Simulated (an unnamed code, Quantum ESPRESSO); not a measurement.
# TiPt (Pm-3m): zone-centre phonons

Wanted: the vibrations of TiPt (Pm-3m) at Γ, by two programs.

Calculated with Quantum ESPRESSO 7.5; DFT PBEsol, scalar-relativistic, plane waves, PseudoDojo norm-conserving pseudopotentials.

Report form: the programs' logs are mostly left out.

### Step 1. The structure

The structure is cubic, space group Pm-3m (No. 221). The conventional cell has a = 3.192 Å, b = 3.192 Å, c = 3.192 Å, α = 90.00°, β = 90.00°, γ = 90.00°. Nearest to Ti lie 8 Pt at 2.76 Å. Pt has 8 Ti at 2.76 Å nearest. Farther neighbours are not listed.

Coordinates:

```
Ti Pt
1.0
     3.19200    0.00000    0.00000
     0.00000    3.19200    0.00000
     0.00000    0.00000    3.19200
Ti Pt
1 1
Direct
  0.50000 0.50000 0.50000
  0.00000 0.00000 0.00000
```

### Step 2. A probe with smearing

Before anything dear is run, a loose run with smearing shows whether this is a metal and how far the cell is from rest.

File probe.in:

```
 &control
    calculation='scf',
    prefix='x',
    outdir='./tmp',
    pseudo_dir='./pseudo',
    tprnfor=.true.,
    tstress=.true.,
    verbosity='high',
 /
 &system
    ibrav=1,
    celldm(1)=6.03200579,
    nat=2,
    ntyp=2,
    ecutwfc=84.0,
    occupations='smearing',
    smearing='gaussian',
    degauss=0.01,
 /
 &electrons
    conv_thr=1.0d-07,
    mixing_beta=0.7,
    electron_maxstep=100,
 /
ATOMIC_SPECIES
 Ti     47.8670  Ti.upf
 Pt    195.0840  Pt.upf
ATOMIC_POSITIONS crystal
 Ti     0.500000000   0.500000000   0.500000000
 Pt     0.000000000   0.000000000   0.000000000
K_POINTS automatic
 6 6 6 0 0 0
```

Launch:

```bash
$ OMP_NUM_THREADS=1 mpirun -n 4 pw.x -nk 4 -in probe.in > probe.out
```

Numbers from this step:

- volume per atom: 16.26 Å³
- pressure: -9.491 GPa
- gap on the k-mesh: 0 eV

No gap opens on this mesh, so smearing is kept; the start stands at -9.5 GPa.

### Step 3. Relaxing the cell and atoms

Frequencies change by per cents with a per cent of volume, so the structure is first brought to rest at this level of theory.

File relax.in:

```
 &control
    calculation='vc-relax',
    prefix='x',
    outdir='./tmp',
    pseudo_dir='./pseudo',
    tprnfor=.true.,
    tstress=.true.,
    forc_conv_thr=2.0d-05,
    etot_conv_thr=1.0d-07,
    nstep=40,
 /
 &system
    ibrav=1,
    celldm(1)=6.03200579,
    nat=2,
    ntyp=2,
    ecutwfc=84.0,
    occupations='smearing',
    smearing='mv',
    degauss=0.02,
 /
 &electrons
    conv_thr=1.0d-11,
    mixing_beta=0.7,
    electron_maxstep=100,
 /
 &ions
 /
 &cell
    press_conv_thr=0.1,
 /
ATOMIC_SPECIES
 Ti     47.8670  Ti.upf
 Pt    195.0840  Pt.upf
ATOMIC_POSITIONS crystal
 Ti     0.500000000   0.500000000   0.500000000
 Pt     0.000000000   0.000000000   0.000000000
K_POINTS automatic
 10 10 10 0 0 0
```

Launch:

```bash
$ OMP_NUM_THREADS=1 mpirun -n 4 pw.x -nk 4 -in relax.in > relax.out
```

Relaxation path:

| step | energy less that of the first step (eV) | largest force (eV/Å) | pressure (GPa) | volume (Å³) |
| --- | --- | --- | --- | --- |
| 1 | 0.0000 | 0.0000 | -8.84 | 32.52 |
| 2 | -0.0442 | 0.0000 | -0.64 | 31.08 |
| 3 | -0.0444 | 0.0000 | 0.06 | 30.97 |
| 4 | -0.0444 | 0.0000 | 0.00 | 30.98 |
| 5 | -0.0444 | 0.0000 | 0.00 | 30.98 |
| 6 | -0.0443 | 0.0000 | -0.02 | 30.98 |

| conventional cell, symmetrised | before | after | change |
| --- | --- | --- | --- |
| a (Å) | 3.192 | 3.141 | -1.6 % |
| b (Å) | 3.192 | 3.141 | -1.6 % |
| c (Å) | 3.192 | 3.141 | -1.6 % |
| volume (Å³/atom) | 16.26 | 15.49 | -4.7 % |

The relaxed structure:

```
Ti Pt
1.0
     3.14074    0.00000    0.00000
     0.00000    3.14074    0.00000
     0.00000    0.00000    3.14074
Ti Pt
1 1
Direct
  0.50000 0.50000 0.50000
  0.00000 0.00000 0.00000
```

The last row of the table of steps is pw.x's closing run on a basis chosen anew for the final cell, so its energy can jump.

Read from the output:

- volume per atom: 15.49 Å³
- pressure: -0.019 GPa

The volume changes by -4.7 % from the cell with which this run began.

### Step 4. Ground state

The response is built on this ground state, so it is converged far tighter than an energy would need. Smearing stays on, as the first look found no gap above 0.3 eV.

File scf.in:

```
 &control
    calculation='scf',
    prefix='x',
    outdir='./tmp',
    pseudo_dir='./pseudo',
    tprnfor=.true.,
    tstress=.true.,
 /
 &system
    ibrav=1,
    celldm(1)=5.93513241,
    nat=2,
    ntyp=2,
    ecutwfc=84.0,
    occupations='smearing',
    smearing='mv',
    degauss=0.02,
 /
 &electrons
    conv_thr=1.0d-12,
    mixing_beta=0.7,
    electron_maxstep=100,
 /
ATOMIC_SPECIES
 Ti     47.8670  Ti.upf
 Pt    195.0840  Pt.upf
ATOMIC_POSITIONS crystal
 Ti     0.500000000   0.500000000   0.500000000
 Pt     0.000000000   0.000000000   0.000000000
K_POINTS automatic
 12 12 12 0 0 0
```

Launch:

```bash
$ OMP_NUM_THREADS=1 mpirun -n 4 pw.x -nk 4 -in scf.in > scf.out
```

Numbers from this step:

```
pressure : -0.149 GPa
```

The cell stands at -0.15 GPa, close enough for phonons.

### Step 5. Zone-centre response

At q = 0 one unit cell holds all displacements; symmetry groups them into irreducible representations that are solved one by one. With smeared occupations no response to a homogeneous field can be asked.

File ph.in:

```
phonons
 &inputph
    prefix='x',
    outdir='./tmp',
    fildyn='g.dyn',
    tr2_ph=1.0d-18,
    alpha_mix(1)=0.4,
    nmix_ph=8,
 /
0.000000000 0.000000000 0.000000000
```

Launch:

```bash
$ OMP_NUM_THREADS=1 mpirun -n 4 ph.x -nk 4 -in ph.in > ph.out
```

Numbers from this step:

```yaml
largest_acoustic_frequency_at_the_zone_centre_before_the_sum_rule: -9.3 cm⁻¹
highest_optical_zone_centre_mode_no_lo_to_term: 149.3 cm⁻¹
lowest_optical_zone_centre_mode: 149.3 cm⁻¹
```

The acoustic modes at Γ come out as far as 9.3 cm⁻¹ from zero, where they should vanish, a small numerical error.

### Step 6. Zone-centre analysis

A rigid shift of the crystal must cost nothing, but grids and finite bases break this; the acoustic sum rule is imposed before the matrix is diagonalised again.

File dynmat.in:

```
 &input
    fildyn='g.dyn',
    asr='simple',
    fileig='dynmat.eig',
 /
```

Launch:

```bash
$ dynmat.x -in dynmat.in > dynmat.out
```

This step gave:

```yaml
highest_optical_zone_centre_mode_no_lo_to_term: 150.0 cm⁻¹
lowest_optical_zone_centre_mode: 150.0 cm⁻¹
```

Unit eigenvectors of the mass-weighted matrix after the sum rule; no LO-TO term. Modes at Γ, with each element's share of the kinetic energy:

| mode | frequency (cm⁻¹) | symmetry | Ti % | Pt % |
| --- | --- | --- | --- | --- |
| 1 | 0.0 | acoustic | 20 | 80 |
| 2 | 0.0 | acoustic | 20 | 80 |
| 3 | 0.0 | acoustic | 20 | 80 |
| 4 | 150.0 | T1u | 80 | 20 |
| 5 | 150.0 | T1u | 80 | 20 |
| 6 | 150.0 | T1u | 80 | 20 |

Displacements in mode 4 (150.0 cm⁻¹), the largest set to 1:
```
Ti1  0.00  0.00  1.00
Pt2  0.00  0.00 -0.25
```

The rule also moves an optical mode by 0.7 cm⁻¹.

### Step 7. Sum rules set otherwise: a sum rule for molecules or wires on a crystal

This rule also removes rotations, which suits molecules and not a crystal; it is tried to see the harm.

File dynmat.in:

```
 &input
    fildyn='g.dyn',
    asr='zero-dim',
    fileig='dynmat.eig',
 /
```

Launch:

```bash
$ dynmat.x -in dynmat.in > dynmat.out
```

The program raised no error, yet the settings are not those of a careful run.

The fault: a sum rule for molecules or wires on a crystal; 2 optical modes are projected out to zero frequency, as if they were rotations.

For a crystal the rule has to be 'simple' or 'crystal'.

Zone-centre frequencies as printed; negative means imaginary. Modes:

| mode | frequency (cm⁻¹) |
| --- | --- |
| 1 | 0 |
| 2 | 0 |
| 3 | 0 |
| 4 | 0 |
| 5 | 0 |
| 6 | 149.5 |

### Step 8. Sum rules set otherwise (asr crystal)

The rule can be imposed in more than one way; the choices should agree where the raw error is small.

File dynmat.in:

```
 &input
    fildyn='g.dyn',
    asr='crystal',
    fileig='dynmat.eig',
 /
```

Launch:

```bash
$ dynmat.x -in dynmat.in > dynmat.out
```

This step gave:

* highest optical zone-centre mode (no LO-TO term): 149.5 cm⁻¹
* lowest optical zone-centre mode: 149.5 cm⁻¹

Zone-centre frequencies as printed; negative means imaginary. Modes:

| mode | frequency (cm⁻¹) |
| --- | --- |
| 1 | 0 |
| 2 | 0 |
| 3 | 0 |
| 4 | 149.5 |
| 5 | 149.5 |
| 6 | 149.5 |

Against the first rule no mode moves by more than 0.5 cm⁻¹.

### Step 9. Cross-check with the unnamed code

The same cell goes through another code, with its own cutoff. It uses its own PAW datasets, so the potentials differ. Its k mesh is centred on Γ.

This step: DFT PBEsol, scalar-relativistic, plane waves, PAW (unnamed code).

File input.yaml:

```yaml
crystal:
  lattice:
    - [3.1407368153, 0.0, 0.0]
    - [0.0, 3.1407368153, 0.0]
    - [0.0, 0.0, 3.1407368153]
  atoms:
    - { symbol: Ti, position: [0.5, 0.5, 0.5] }
    - { symbol: Pt, position: [0.0, 0.0, 0.0] }
kpoints:
  mp_grid: { grid: [12, 12, 12] }
hamiltonian:
  xc: pbesol
scf:
  occupations: { method: cold, width: 0.27211 }
output:
  eigenvalues: true
phonons:
  method: dfpt
```

Launch:

```bash
$ dft run input.yaml --threads 4 --pin off --max-ram 8192MiB --backend cpu --events-out ev --progress --plain --runs-dir out
```

Elapsed: 11 s, on 4 threads; peak memory 0.68 GiB; 39 s of CPU time.

This step gave:

| Item | Value |
| --- | --- |
| sum-rule residual before enforcement | 6.05e-5 eV/Å² |
| highest optical zone-centre mode (no LO-TO term) | 149.8 cm⁻¹ |
| lowest optical zone-centre mode | 149.8 cm⁻¹ |

### Step 10. Side by side: QE PseudoDojo and the unnamed code, PAW

Numbers from this step:

| Quantity | Value |
| --- | --- |
| root-mean-square difference | 0.17 cm⁻¹ |
| largest difference | 0.17 cm⁻¹ |

Frequencies side by side, by row:

| q (reciprocal lattice) | mode | QE PseudoDojo (cm⁻¹) | unnamed code, PAW (cm⁻¹) |
| --- | --- | --- | --- |
| 0 0 0 | 1 | 0 | 0 |
| 0 0 0 | 2 | 0 | 0 |
| 0 0 0 | 3 | 0 | 0 |
| 0 0 0 | 4 | 150 | 149.8 |
| 0 0 0 | 5 | 150 | 149.8 |
| 0 0 0 | 6 | 150 | 149.8 |

At the zone centre the largest difference (acoustic modes at Γ apart) is 0.1 % of the highest mode.

### Step 11. Outcome

- space group after relaxation: Pm-3m
- volume per atom: 15.5 Å³
- highest optical zone-centre mode (no LO-TO term): 150.0 cm⁻¹
- imaginary optical modes at the zone centre (no q mesh in this session): none
- largest difference from the unnamed code, PAW: 0.17 cm⁻¹

**Reading.** At the PBEsol level the optical modes of TiPt (Pm-3m) at the zone centre lie at 150 cm⁻¹. QE PseudoDojo and the unnamed code, PAW agree to 0.17 cm⁻¹ (0.1 % of the highest mode compared) on all solved modes but the acoustic ones at Γ, without the LO-TO term. These are harmonic frequencies at zero temperature: anharmonic shifts and linewidths and thermal expansion are left out. Spin-orbit coupling is left out, which can matter for the heavy elements here. In a metal the frequencies hang on the k mesh and the smearing, most of all near Kohn anomalies.

[Host names and launcher messages were left out of these logs when they were recorded.]

[Logs are printed without paths, hosts, clocks, repeated set-up lines and the standing remarks that a program may print on its own settings, such as how far it seeks lower states.]

[Hosts, paths, dates, database ids (printed as entryN), source tags and the programs' standing remarks are cut or masked in the printed files.]
